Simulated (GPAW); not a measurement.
**A GW run on TlCl (Fm-3m) in GPAW, with inputs changed**

What do changed inputs do to GW on TlCl (Fm-3m)?

Method: LDA and many-body steps on it, plane waves, in GPAW 26.7.0.

## Step 1: The structure

It takes space group Fm-3m (No. 225, cubic). Conventional cell: a = 6.439 Å, b = 6.439 Å, c = 6.439 Å, α = 90.00°, β = 90.00°, γ = 90.00°. Nearest to Tl lie 6 Cl at 3.22 Å. Nearest to Cl lie 6 Tl at 3.22 Å. Farther neighbours and most contacts between anions are not listed.

Coordinates:

```
Tl Cl
1.0
     0.00000    3.21955    3.21955
     3.21955    0.00000    3.21955
     3.21955    3.21955    0.00000
Tl Cl
1 1
Direct
  0.00000 0.00000 0.00000
  0.50000 0.50000 0.50000
```

The cell and positions are those that the Materials Project relaxed with its own functionals (PBE, PBE+U or r2SCAN), kept fixed. This is not the form that TlCl usually takes at ambient conditions. Spin-orbit coupling is left out unless a step names it.

## Step 2: Base

This step: GPAW 26.7.0; G0W0 on LDA, plane waves, PAW.

G0W0 replaces the xc potential by the self-energy, built once from these orbitals. Only a window of levels is corrected, while the sums run over the empty bands that the input names.

run.py

```python
import json
import numpy as np
from gpaw.mpi import world
from gpaw.response.g0w0 import G0W0

gw = G0W0('full.gpw',
    filename='gw',
    kpts=[0, 7],
    bands=(8, 12),
    ecut=60,
    nbands=70,
    integrate_gamma='WS',
    ppa=True)
gw.calculate()
res = {mode: {k: v for k, v in r.items() if k != 'sigma_eskwn'}
       for mode, r in gw.all_results.items()}

if world.rank == 0:
    with open('result.json', 'w') as f:
        json.dump(res, f, default=lambda x: x.tolist())
```

The run is started by

```console
$ mpirun -n 4 gpaw python run.py
```

Numbers of over 12 decimals in the logs are rounded to 6 here.

The program printed:

```text
Using integrator: PointIntegrator
FrequencyGridDescriptor(from 0.000+0.000j to 0.000+27.211j eV, 2 points)
Nonperiodic BCs:  [False False False]
Using integrator: PointIntegrator
FrequencyGridDescriptor(from 0.000+0.000j to 0.000+27.211j eV, 2 points)
Nonperiodic BCs:  [False False False]
  ___  _ _ _
 |   || | | |
 | | || | | |
 |__ ||_____|
 |___|

BZ k-points: Symmetries present (total): 48

  [... matrices ...]
64 k-points: 4 x 4 x 4 Monkhorst-Pack grid + [1/8,1/8,1/8]
8 k-points in the irreducible part of the Brillouin zone
       k-points in crystal coordinates                weights
   0:     0.00000000    0.00000000    0.00000000          1/64
   1:     0.25000000    0.25000000    0.00000000          6/64
   2:     0.25000000    0.25000000    0.25000000          8/64
   3:     0.50000000    0.25000000   -0.25000000          6/64
   4:     0.50000000    0.25000000    0.25000000         12/64
   5:     0.50000000    0.50000000    0.00000000          3/64
   6:     0.50000000    0.50000000    0.25000000         24/64
   7:     0.50000000    0.50000000    0.50000000          4/64

Distributing spins, k-points and bands (1 x 2 x 4) over 4 processes
Number of blocks: 1

Quasi particle states:
k-points (IBZ indices): [0, 7]
Band range: (8, 12)
  [... matrices ...]
Computational parameters:
Plane wave cut-off: 60 eV
Number of bands: 70
Coulomb cutoff: None
Broadening: 0.1 eV

fxc modes: GW
Kernel: RPA
Using Godby-Needs plasmon-pole approximation:
  Fitting energy: i*E0, E0 = 1.000 Hartree
Summing all q:

Calculating screened Coulomb potential
No Coulomb truncation
FrequencyGridDescriptor(from 0.000+0.000j to 0.000+27.211j eV, 2 points)
Removing empty qpoint cache files...

Calculating chi0 body with:
    Ground state adapter containing:
    Number of spins: 1
    Number of kpoints: 64
    Number of irreducible kpoints: 8
    Number of completely occupied states: 10
    Number of partially occupied states: 10
    Occupied states memory: 2.109375 M / cpu

    Linear response parametrization:
    q_c: [0.0, 0.0, 0.0]
    Number of frequency points: 2
    Planewave cutoff: 60.0
    Number of bands: 70
    Number of planewaves: 65
    Broadening (eta): 1e-06
    comm.size: 4
    kncomm.size: 4
    blockcomm.size: 1

    Memory estimate of potentially large arrays:
        chi0_wGG: 0.128937 M / cpu
Integrating chi0 body.

Symmetries of q_c:
    Direct symmetries (Uq -> q): 48
    Indirect symmetries (TUq -> q): 0
In total 48 allowed symmetries.

  [... matrices ...]
8 groups of equivalent kpoints. 87.5% reduction.

Integral kind: response function
Integrating chi0 head and wings.

Symmetries of q_c:
    Direct symmetries (Uq -> q): 48
    Indirect symmetries (TUq -> q): 0
In total 48 allowed symmetries.

  [... matrices ...]
8 groups of equivalent kpoints. 87.5% reduction.

Integral kind: response function wings

Calculating chi0 body with:
    Ground state adapter containing:
    Number of spins: 1
    Number of kpoints: 64
    Number of irreducible kpoints: 8
    Number of completely occupied states: 10
    Number of partially occupied states: 10
    Occupied states memory: 2.109375 M / cpu

    Linear response parametrization:
[... the further q-points ...]

Results:
f:      Occupation numbers
eps:     KS-eigenvalues [eV]
vxc:     KS vxc [eV]
exx:     Exact exchange [eV]
sigma:   Self-energies [eV]
dsigma:  Self-energy derivatives
Z:       Renormalization factors
qp:      QP-energies [eV]

k-point 0 (0): (0.000, 0.000, 0.000)                GW
band       f     eps     vxc     exx   sigma  dsigma       Z      qp
                                                                   GW
   8   1.000  -0.079 -16.021 -20.156   3.231  -0.299   0.770  -0.775
   9   1.000  -0.079 -16.021 -20.156   3.231  -0.299   0.770  -0.775
  10   0.000   8.441 -12.657  -7.216  -3.574  -0.224   0.817   9.966
  11   0.000   8.441 -12.657  -7.216  -3.574  -0.224   0.817   9.966

k-point 1 (7): (0.500, 0.500, 0.500)                GW
band       f     eps     vxc     exx   sigma  dsigma       Z      qp
                                                                   GW
   8   1.000   0.097 -16.684 -20.766   3.191  -0.293   0.773  -0.593
   9   1.000   1.751 -17.633 -19.859   1.850  -0.253   0.798   1.450
  10   0.000   3.879  -9.670  -5.773  -2.881  -0.196   0.836   4.728
  11   0.000   6.288 -10.945  -6.339  -3.126  -0.205   0.830   7.516
```

Elapsed: 14 s, on 4 MPI ranks of Arm Neoverse V2, shared host; peak memory 1.1 GiB.

Numbers from this step:

```yaml
g0w0_gap_on_the_points_computed: 3.278 eV
least_direct_g0w0_gap_on_the_computed_points: 3.278 eV
z_at_the_valence_top: 0.7982
z_at_the_conduction_bottom: 0.8359
starting_gap_on_the_mesh: 2.129 eV
k_of_the_valence_top: 0.5, 0.5, 0.5
k_of_the_conduction_bottom: 0.5, 0.5, 0.5
```

The gap on the mesh goes from 2.13 eV to 3.28 eV, a correction of +1.15 eV.

## Step 3: Point outside the list

run.py: that of step 2 with these lines changed.

```diff
@@ -7,6 +7,6 @@
     filename='gw',
-    kpts=[0, 7],
+    kpts=[13],
     bands=(8, 12),
-    ecut=60,
-    nbands=70,
+    ecut=80,
+    nbands=108,
     integrate_gamma='WS',
```

The run is started by

```console
$ mpirun -n 4 gpaw python run.py
```

The program printed:

```text
Using integrator: PointIntegrator
FrequencyGridDescriptor(from 0.000+0.000j to 0.000+27.211j eV, 2 points)
Nonperiodic BCs:  [False False False]
Using integrator: PointIntegrator
FrequencyGridDescriptor(from 0.000+0.000j to 0.000+27.211j eV, 2 points)
Nonperiodic BCs:  [False False False]
  ___  _ _ _
 |   || | | |
 | | || | | |
 |__ ||_____|
 |___|

--- the script ended with ---
IndexError: index 13 is out of bounds for axis 0 with size 8
```

The job ended after 12 s (4 MPI ranks; peak memory 0.56 GiB).

The run stopped with an error after 12 s.

The program's words: IndexError: index 13 is out of bounds for axis 0 with size 8

The fault put into this input: point outside the list.

## Step 4: The runs together

Times are wall times on 4 MPI ranks of Arm Neoverse V2, shared host, good to a factor of about two.

```tsv
run	mesh	bands	screening cutoff (eV)	DFT gap (eV)	gap on the mesh (eV)	direct (eV)	time
base	4×4×4	70	60	2.129	3.278	3.278	14 s
```

## Step 5: What came out

```yaml
base: 3.278 eV
known_limits: not at the basis limit; no spin-orbit coupling
```

What this shows: Bands and cutoff are finite, so the gap is not at the basis limit. The miss can reach some tenths of an eV and take either sign; the mesh is an error of its own. These stock PAW sets were not made for GW. In the G0W0 run levels were corrected at 2 k points alone, so a gap called «on the mesh» is the least over those, and an edge elsewhere would be missed. Where an edge is built on 6p states of lead, bismuth or thallium, scalar-relativistic gaps usually stand too wide, by a few tenths to over one eV. The many-body steps are scalar-relativistic: spin-orbit coupling is not in them.

[Paths, hosts, dates, memory and timing lines, banners, echoed tables and standing remarks are left out of the program output.]

[Logs are printed without paths, hosts, clocks, repeated set-up lines and the standing remarks that a program may print on its own settings, such as how far it seeks lower states.]

[Runs of the session that timed out or met a known fault of the program may be left out.]

[Hosts, paths, dates, database ids (printed as entryN), source tags and the programs' standing remarks are cut or masked in the printed files.]
